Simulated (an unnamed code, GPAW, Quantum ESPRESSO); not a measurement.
# Bands by layer and vacuum level of monolayer BiTeBr, part 8 of 9

Aim: the bands that angle-resolved photoemission would see on monolayer BiTeBr, and the vacuum level.

unnamed code, Quantum ESPRESSO 7.5 and GPAW 26.7.0; DFT, PBEsol, plane-wave PAW, default files, scalar-relativistic (the session's first sound run).

So far, gap on the k-mesh (eV): step 3 (relaxation, PBEsol) 1.78; step 4 (layer-resolved bands, DOS and potential, PBEsol) 1.78; step 5 (with spin–orbit coupling, PBEsol spin-orbit) 0.859; step 6 (Quantum ESPRESSO: self-consistent run) 1.77; step 10 (the same cell in GPAW, PBEsol, GPAW) 1.74.

**11. GPAW with atomic orbitals**

This step: DFT, PBEsol, PAW datasets of GPAW, numerical atomic orbitals (LCAO), scalar-relativistic (GPAW 26.7.0).

An atomic-orbital basis pays off in large cells; this run shows what it costs in accuracy.

run.py

```python
import json
import numpy as np
from ase import Atoms
from ase.parallel import paropen
from gpaw import GPAW, PW, FermiDirac, Mixer, MixerDif, setup_paths

setup_paths.insert(0, '.')
atoms = Atoms(['Te', 'Bi', 'Br'],
              cell=[[4.199504, -0.0, 0.0], [-2.099752, 3.636877, -0.0], [0.0, -0.0, 18.594585]],
              scaled_positions=[[0.333333, 0.666667, 0.597355], [-0.0, -0.0, 0.502043], [0.666667, 0.333333, 0.403978]],
              pbc=(True, True, False))
params = dict(mode='lcao',
              xc='PBEsol',
              kpts={'size': (6, 6, 1), 'gamma': True},
              occupations=FermiDirac(0.02),
              nbands=-8,
              maxiter=200,
              txt='gs.txt',
              basis='dzp',
              h=0.2,
              mixer=Mixer(0.05, 8, 80),
              poissonsolver={'dipolelayer': 'xy'})
atoms.calc = calc = GPAW(**params)
atoms.get_potential_energy()
ef = calc.get_fermi_level()
nk, ns = len(calc.get_ibz_k_points()), calc.get_number_of_spins()
out = dict(free=atoms.get_potential_energy(force_consistent=True), ef=ef, nel=calc.get_number_of_electrons(), cell=atoms.cell[:], frac=atoms.get_scaled_positions(wrap=False),
           eig=[[calc.get_eigenvalues(k, s) for k in range(nk)] for s in range(ns)], forces=atoms.get_forces(apply_constraint=False))
out['v'] = calc.get_electrostatic_potential().mean(axis=(0, 1))
out['site_potential'] = calc.get_atomic_electrostatic_potentials()
dos = calc.dos(shift_fermi_level=False)
e = ef + np.arange(-30, 12, 0.05)
out['e'], out['dos'] = e - ef, dos.raw_dos(e, width=0.12)
kpts = [[0.333333, 0.333333, 0.0], [0.316667, 0.316667, 0.0], [0.3, 0.3, 0.0], [0.283333, 0.283333, 0.0], ..., [0.35, 0.3, 0.0]]  # list cut here
bands = calc.fixed_density(kpts=kpts, symmetry='off', txt='bands.txt')
out['band_e'] = [[bands.get_eigenvalues(k, s) for k in range(len(kpts))] for s in range(ns)]
bands.write('bands.gpw', mode='all')
with paropen('out.json', 'w') as f:
    json.dump(out, f, default=lambda a: a.tolist())
```

Launch:

```console
gpaw-setup -f PBEsol Te > setup.log
gpaw-setup -f PBEsol Bi > setup.log
gpaw-setup -f PBEsol Br > setup.log
OMP_NUM_THREADS=1 mpirun -n 8 gpaw python run.py > run.log
```

Numbers of over 12 decimals in the logs are rounded to 6 here.

The program printed:

```text
__  _  _
 | _ |_)|_||  |
 |__||  | ||/\| - 26.7.0

units:  Angstrom and eV
cores:  8
OpenMP: True

Versions:

Paths:

Git-hashes:

OMP_NUM_THREADS: 1

Environment variables:
  GPAW_CPUPY:          False
  GPAW_DEBUG:          False
  GPAW_MPI_BACKEND:    cgpaw
  GPAW_MPI_OPTIONS:    None
  GPAW_NO_C_EXTENSION: False
  GPAW_NO_GPU_MPI:     False
  GPAW_TRACE:          False
  GPAW_USE_GPUS:       False

Input parameters:
  mode=LCAO(),
  basis={'default': 'dzp'},
  h=0.2,
  kpts=MonkhorstPack(size=(6, 6, 1), gamma=True),
  maxiter=200,
  mixer=Pulay(name='pulay', nmaxold=8, beta=0.05, weight=80, sigma=0.015, g_ss=None),
  nbands=-8,
  occupations=Occupations(name='fermi-dirac', width=0.02, fixmagmom=False),
  poissonsolver=PoissonSolver(dipolelayer='xy'),
  xc=XC(name='PBEsol')

         Te

       Bi

             Br

Atoms  # Å, Bohr magnetons
|   | symbol |         x |        y |         z |    initial magnetic moments |
|---|--------|-----------|----------|-----------|-----------------------------|
| 0 |     Te | -0.000002 | 2.424586 | 11.107568 | ( 0.0000,  0.0000,  0.0000) |
| 1 |     Bi |  0.000000 | 0.000000 |  9.335281 | ( 0.0000,  0.0000,  0.0000) |
| 2 |     Br |  2.099754 | 1.212291 |  7.511803 | ( 0.0000,  0.0000,  0.0000) |

Unit cell  # Å
| periodic |         x |         y |         z |   lengths |     angles |
|----------|-----------|-----------|-----------|-----------|------------|
|      yes |  4.199504 | -0.000000 |  0.000000 |  4.199504 |  90.000000 |
|      yes | -2.099752 |  3.636877 | -0.000000 |  4.199504 |  90.000000 |
|       no |  0.000000 | -0.000000 | 18.594585 | 18.594585 | 120.000001 |

Number of symmetries: 1
Symmetry operations  # r_c * U_cc + t_c -> r_c
|   | kind |            matrix            |
|---|------|------------------------------|
| 0 |  E   |  1, 0, 0,  0, 1, 0,  0, 0, 1 |

BZ-sampling:
  Number of BZ points: 36
  Number of IBZ points: 20

  Monkhorst-Pack size: [6, 6, 1]
  Monkhorst-Pack shift: [0.083333, 0.083333, 0.0]

K-points  # in reciprocal-cell coordinates
|     |                                coordinates |     weight |
|-----|--------------------------------------------|------------|
|   0 | (  0.00000000,   0.00000000,   0.00000000) | 0.02777778 |
|   1 | (  0.00000000,   0.16666667,   0.00000000) | 0.05555556 |
|   2 | (  0.00000000,   0.33333333,   0.00000000) | 0.05555556 |
|   3 | (  0.00000000,   0.50000000,   0.00000000) | 0.02777778 |
|   4 | (  0.16666667,  -0.33333333,   0.00000000) | 0.05555556 |
|   5 | (  0.16666667,  -0.16666667,   0.00000000) | 0.05555556 |
|   6 | (  0.16666667,   0.00000000,   0.00000000) | 0.05555556 |
|   7 | (  0.16666667,   0.16666667,   0.00000000) | 0.05555556 |
|   8 | (  0.16666667,   0.33333333,   0.00000000) | 0.05555556 |
|   9 | (  0.16666667,   0.50000000,   0.00000000) | 0.05555556 |
| ... |                                            |            |
|  19 | (  0.50000000,   0.50000000,   0.00000000) | 0.02777778 |

basis functions: 49
Spin-components: 1 (collinear spins)
Bands:           22
Projectors:      16
Spin-degeneracy: 2
Datatype:        <class 'complex'>

  Storage: CPU
  Wave functions: 344_960 bytes (43_120 per core)

Parallelization:
  kpt:    4
  domain: 2
  band:   1

Density:
  Valence electrons: 28.0
  Components: 1
  Grid points: [20 20 92]
  Charge: 0.0  # |e|

Potential:
  Grid points: [20 20 92]

species:
  Te:
    name:    Tellurium
    Z:       52.0
    valence: 6
    core:    46
    charge:  0.0  # [|e|]
    compensation charges:
      type: gauss
      rc: 0.36  # [Å]
      lmax: 2
    cutoffs:
      filter: 2.09  # [Å]
      core: 3.17  # [Å]
    projectors
    | kind |    occ | energy [eV] | rcut [Å] |
    |------|--------|-------------|----------|
    |   5s |  2.000 |     -15.132 |    1.180 |
    |   5p |  4.000 |      -5.970 |    1.196 |
    |    s |        |      12.080 |    1.180 |
    |    p |        |      21.241 |    1.196 |
    |    d |        |       0.000 |    1.238 |

    LCAO basis set for Te:
      Name: dzp
      File: Te.dzp.basis.gz
      Number of radial functions: 5
      Number of spherical harmonics: 13
        l=0, rc=6.2500 Bohr: 5s-sz confined orbital
        l=1, rc=8.0156 Bohr: 5p-sz confined orbital
        l=0, rc=3.5469 Bohr: 5s-dz split-valence wave
        l=1, rc=4.6875 Bohr: 5p-dz split-valence wave
        l=2, rc=8.0156 Bohr: d-type Gaussian polarization
      Number of RI-basis functions 0

  Bi:
    name:    Bismuth
    Z:       83.0
    valence: 15
    core:    68
    charge:  0.0  # [|e|]
    compensation charges:
      type: gauss
      rc: 0.38  # [Å]
      lmax: 2
    cutoffs:
      filter: 2.23  # [Å]
      core: 2.33  # [Å]
    projectors
    | kind |    occ | energy [eV] | rcut [Å] |
    |------|--------|-------------|----------|
    |   6s |  2.000 |     -14.443 |    1.286 |
    |   6p |  3.000 |      -4.606 |    1.275 |
    |   5d | 10.000 |     -27.097 |    1.349 |
    |    s |        |      12.769 |    1.286 |
    |    p |        |      22.605 |    1.275 |
    |    d |        |       0.114 |    1.349 |

    LCAO basis set for Bi:
      Name: dzp
      File: Bi.dzp.basis.gz
      Number of radial functions: 7
      Number of spherical harmonics: 23
        l=0, rc=6.4219 Bohr: 6s-sz confined orbital
        l=1, rc=8.9531 Bohr: 6p-sz confined orbital
        l=2, rc=4.2344 Bohr: 5d-sz confined orbital
        l=0, rc=3.6406 Bohr: 6s-dz split-valence wave
        l=1, rc=5.3281 Bohr: 6p-dz split-valence wave
        l=2, rc=2.7812 Bohr: 5d-dz split-valence wave
        l=2, rc=8.9531 Bohr: d-type Gaussian polarization
      Number of RI-basis functions 0

  Br:
    name:    Bromine
    Z:       35.0
    valence: 7
    core:    28
    charge:  0.0  # [|e|]
    compensation charges:
      type: gauss
      rc: 0.35  # [Å]
      lmax: 2
    cutoffs:
      filter: 1.98  # [Å]
      core: 2.38  # [Å]
    projectors
    | kind |    occ | energy [eV] | rcut [Å] |
    |------|--------|-------------|----------|
    |   4s |  2.000 |     -20.120 |    1.111 |
    |   4p |  5.000 |      -7.856 |    1.111 |
    |    s |        |       7.091 |    1.111 |
    |    p |        |      19.355 |    1.111 |
    |    d |        |       0.000 |    1.111 |

    LCAO basis set for Br:
      Name: dzp
      File: Br.dzp.basis.gz
      Number of radial functions: 5
      Number of spherical harmonics: 13
        l=0, rc=5.3594 Bohr: 4s-sz confined orbital
        l=1, rc=6.8125 Bohr: 4p-sz confined orbital
        l=0, rc=2.9375 Bohr: 4s-dz split-valence wave
        l=1, rc=3.8906 Bohr: 4p-dz split-valence wave
[...]
|   1 | (  0.00000000,   0.16666667,   0.00000000) | 0.05555556 |
|   2 | (  0.00000000,   0.33333333,   0.00000000) | 0.05555556 |
|   3 | (  0.00000000,   0.50000000,   0.00000000) | 0.02777778 |
|   4 | (  0.16666667,  -0.33333333,   0.00000000) | 0.05555556 |
|   5 | (  0.16666667,  -0.16666667,   0.00000000) | 0.05555556 |
|   6 | (  0.16666667,   0.00000000,   0.00000000) | 0.05555556 |
|   7 | (  0.16666667,   0.16666667,   0.00000000) | 0.05555556 |
|   8 | (  0.16666667,   0.33333333,   0.00000000) | 0.05555556 |
|   9 | (  0.16666667,   0.50000000,   0.00000000) | 0.05555556 |
| ... |                                            |            |
|  19 | (  0.50000000,   0.50000000,   0.00000000) | 0.02777778 |

basis functions: 49
Spin-components: 1 (collinear spins)
Bands:           22
Projectors:      16
Spin-degeneracy: 2
Datatype:        <class 'complex'>

  Storage: CPU
  Wave functions: 344_960 bytes (43_120 per core)

Parallelization:
  kpt:    4
  domain: 2
  band:   1

Density:
  Valence electrons: 28.0
  Components: 1
  Grid points: [20 20 92]
  Charge: 0.0  # |e|

Potential:
  Grid points: [20 20 92]

species:
  Te:
    name:    Tellurium
    Z:       52.0
    valence: 6
    core:    46
    charge:  0.0  # [|e|]
    compensation charges:
      type: gauss
      rc: 0.36  # [Å]
      lmax: 2
    cutoffs:
      filter: 2.09  # [Å]
      core: 3.17  # [Å]
    projectors
    | kind |    occ | energy [eV] | rcut [Å] |
    |------|--------|-------------|----------|
    |   5s |  2.000 |     -15.132 |    1.180 |
    |   5p |  4.000 |      -5.970 |    1.196 |
    |    s |        |      12.080 |    1.180 |
    |    p |        |      21.241 |    1.196 |
    |    d |        |       0.000 |    1.238 |

    LCAO basis set for Te:
      Name: dzp
      File: Te.dzp.basis.gz
      Number of radial functions: 5
      Number of spherical harmonics: 13
        l=0, rc=6.2500 Bohr: 5s-sz confined orbital
        l=1, rc=8.0156 Bohr: 5p-sz confined orbital
        l=0, rc=3.5469 Bohr: 5s-dz split-valence wave
        l=1, rc=4.6875 Bohr: 5p-dz split-valence wave
        l=2, rc=8.0156 Bohr: d-type Gaussian polarization
      Number of RI-basis functions 0

  Bi:
    name:    Bismuth
    Z:       83.0
    valence: 15
    core:    68
    charge:  0.0  # [|e|]
    compensation charges:
      type: gauss
      rc: 0.38  # [Å]
      lmax: 2
    cutoffs:
      filter: 2.23  # [Å]
      core: 2.33  # [Å]
    projectors
    | kind |    occ | energy [eV] | rcut [Å] |
    |------|--------|-------------|----------|
    |   6s |  2.000 |     -14.443 |    1.286 |
    |   6p |  3.000 |      -4.606 |    1.275 |
    |   5d | 10.000 |     -27.097 |    1.349 |
    |    s |        |      12.769 |    1.286 |
    |    p |        |      22.605 |    1.275 |
    |    d |        |       0.114 |    1.349 |

    LCAO basis set for Bi:
      Name: dzp
      File: Bi.dzp.basis.gz
      Number of radial functions: 7
      Number of spherical harmonics: 23
        l=0, rc=6.4219 Bohr: 6s-sz confined orbital
        l=1, rc=8.9531 Bohr: 6p-sz confined orbital
        l=2, rc=4.2344 Bohr: 5d-sz confined orbital
        l=0, rc=3.6406 Bohr: 6s-dz split-valence wave
        l=1, rc=5.3281 Bohr: 6p-dz split-valence wave
        l=2, rc=2.7812 Bohr: 5d-dz split-valence wave
        l=2, rc=8.9531 Bohr: d-type Gaussian polarization
      Number of RI-basis functions 0

  Br:
    name:    Bromine
    Z:       35.0
    valence: 7
    core:    28
    charge:  0.0  # [|e|]
    compensation charges:
      type: gauss
      rc: 0.35  # [Å]
      lmax: 2
    cutoffs:
      filter: 1.98  # [Å]
      core: 2.38  # [Å]
    projectors
    | kind |    occ | energy [eV] | rcut [Å] |
    |------|--------|-------------|----------|
    |   4s |  2.000 |     -20.120 |    1.111 |
    |   4p |  5.000 |      -7.856 |    1.111 |
    |    s |        |       7.091 |    1.111 |
    |    p |        |      19.355 |    1.111 |
    |    d |        |       0.000 |    1.111 |

    LCAO basis set for Br:
      Name: dzp
      File: Br.dzp.basis.gz
      Number of radial functions: 5
      Number of spherical harmonics: 13
        l=0, rc=5.3594 Bohr: 4s-sz confined orbital
        l=1, rc=6.8125 Bohr: 4p-sz confined orbital
        l=0, rc=2.9375 Bohr: 4s-dz split-valence wave
        l=1, rc=3.8906 Bohr: 4p-dz split-valence wave
        l=2, rc=6.8125 Bohr: d-type Gaussian polarization
      Number of RI-basis functions 0

Reference energy: -840261.161370  # eV

eigensolver:
  <gpaw.new.lcao.eigensolver.LCAOEigensolver object at 0x47d3dbf25dc0>
density mixing:
  Pulay-Mixer
  Linear mixing parameters: 0.05
  Old densities: 8
  Fourier metric: weight=80, sigma=0.015

occupation numbers:
  Fermi-Dirac:
    width: 0.0200  # eV

FastPoissonSolver using
    Stencil: 8*3+1=25 point O(h^6) finite-difference Laplacian
    FFT axes: [np.int64(0), np.int64(1)]
    FST axes: [np.int64(2)]

Dipole correction along z-axis
xc functional:
  name: PBEsol with 2 nearest neighbor stencil
interpolation: tri-quintic # 5. degree polynomial

convergence criteria:
- Maximum [total energy] change in last 3 cyles: 0.0005 eV / valence electron
- Maximum integral of absolute [dens]ity change: 0.0001 electrons / valence electron
- Maximum integral of absolute [eigenst]ate change: 4e-08 eV^2 / valence electron
maximum number of iterations: 200

SCF iterations
|iter     |      energy | eigst |  dens |
|---------|-------------|-------|-------|
|iter:   1|  -10.367693 |      c|       |
|iter:   2|  -10.323716 |      c| -1.43 |
|iter:   3|  -10.210319 |      c| -1.47 |
|iter:   4|  -10.201068 |      c| -1.72 |
|iter:   5|  -10.198289c|      c| -1.88 |
|iter:   6|  -10.190975c|      c| -2.15 |
|iter:   7|  -10.189724c|      c| -2.42 |
|iter:   8|  -10.189705c|      c| -3.26 |
|iter:   9|  -10.189671c|      c| -3.37 |
|iter:  10|  -10.189671c|      c| -4.33c|

Converged in 10 steps
Energy contributions relative to reference atoms: (reference = -840261.161370)

Energy contributions:
  Kinetic:          34.553421
  Coulomb:         -33.245723
  Zero:              0.038339
  External:          0.000000
  Xc:              -11.535707
  Entropy:          -0.000000
  Spinorbit:         0.000000
  ----------------------------
  Free energy:     -10.189671
  Extrapolated:    -10.189671

dipole moment: (-9.248663, -13.754832, 0.051709)  # |e|*Ang

Fermi level: -4.502
Eigenvalues  # (at kpt = [0.000, 0.000, 0.000])
| band index |      eig [eV] | occ [0-2] |
|------------|---------------|-----------|
|          0 |       -28.287 |     2.000 |
|        ... |               |           |
|          6 |       -17.823 |     2.000 |
|          7 |       -13.927 |     2.000 |
|          8 |        -7.755 |     2.000 |
|          9 |        -7.487 |     2.000 |
|         10 |        -7.487 |     2.000 |
|         11 |        -6.300 |     2.000 |
|         12 |        -6.107 |     2.000 |
|         13 |        -6.107 |     2.000 |
|         14 |        -4.098 |     0.000 |
|         15 |        -3.244 |     0.000 |
|         16 |        -3.244 |     0.000 |
|         17 |         4.352 |     0.000 |
|         18 |         5.051 |     0.000 |
|         19 |         5.068 |     0.000 |
|         20 |         5.069 |     0.000 |
|         21 |         6.346 |     0.000 |

Gap: 1.831 eV
Transition (v -> c):
  (s=0, k=5, n=13, [0.17, -0.17, 0.00]) -> (s=0, k=0, n=14, [0.00, 0.00, 0.00])
Direct/indirect transitions are different
Direct gap: 2.009 eV
Transition at: (s=0, k=0, n=13, [0.00, 0.00, 0.00])
vacuum-level: 0.000  # V
Workfunctions: 4.196, 4.808 eV (top, bottom)

Forces  # eV/Ang
|        x |        y |        z |
|----------|----------|----------|
|  0.00005 | -0.00003 |  0.24750 |  # Te   0
|  0.00015 | -0.00009 | -0.13525 |  # Bi   1
| -0.00019 |  0.00011 | -0.11831 |  # Br   2

```

Hardware: 8 MPI ranks of Arm Neoverse V1, shared host.

Numbers from this step:

```
free energy                                                         : -10.19 eV
Fermi energy                                                        : -4.502 eV
gap on the k-mesh                                                   : 1.831 eV
ionisation potential, upper face                                    : 5.581 eV
upper vacuum level less the lowest empty level (Kohn–Sham affinity) : 3.792 eV
ionisation potential, lower face                                    : 6.194 eV
gap on the path                                                     : 1.789 eV
```

A(k,E), total over k along the path and E. Zero: valence-band maximum.

Ten even steps from '_' (0.0 eV⁻¹) to '@' (5.3 eV⁻¹), each cell a mean:
```
____________..==##++++##%%####::____..----==----::__________
__________________..--::__..--------::______________________
______________________::==::________________________________
____________________________________________________________
____________________________________________________________
____________________________________________________________
____________..--------..__..::--::__________________________
....----==--::....--++%%@@%%++====++==..____________........
--::..______..::--::--::..::--....--==**##**++++++----------
====----====++====--..______..------------------====++======
====--------..__..::==######++::..........::----====----====
____________----==**%%++==++####%%==::______________________
________----....**==__________--::==++**====::::..__________
____----..__--**::______________::::__..--==++******==::____
**==....--**==____________________::--____________..--====**
++**##**==..__________________________--::____________::++++
________________________________________::--------==--::....
____________________________________________________________
____________________________________________________________
____________________________________________________________
____________________________________________________________
____________________________________________________________
```
Columns: k along the path (Å⁻¹) from 0 to 2.36; rows upwards: E (eV) from -6.27 to 2.83.

(Part 8 of 9 ends here.)

[Logs are printed without paths, hosts, clocks, repeated set-up lines and the standing remarks that a program may print on its own settings, such as how far it seeks lower states.]

[Hosts, paths, dates, database ids (printed as entryN), source tags and the programs' standing remarks are cut or masked in the printed files.]

[Maps of the electrostatic potential energy from the unnamed code leave out the sawtooth potential of an applied field or a dipole correction, so their vacuum need not be flat; work functions include it.]
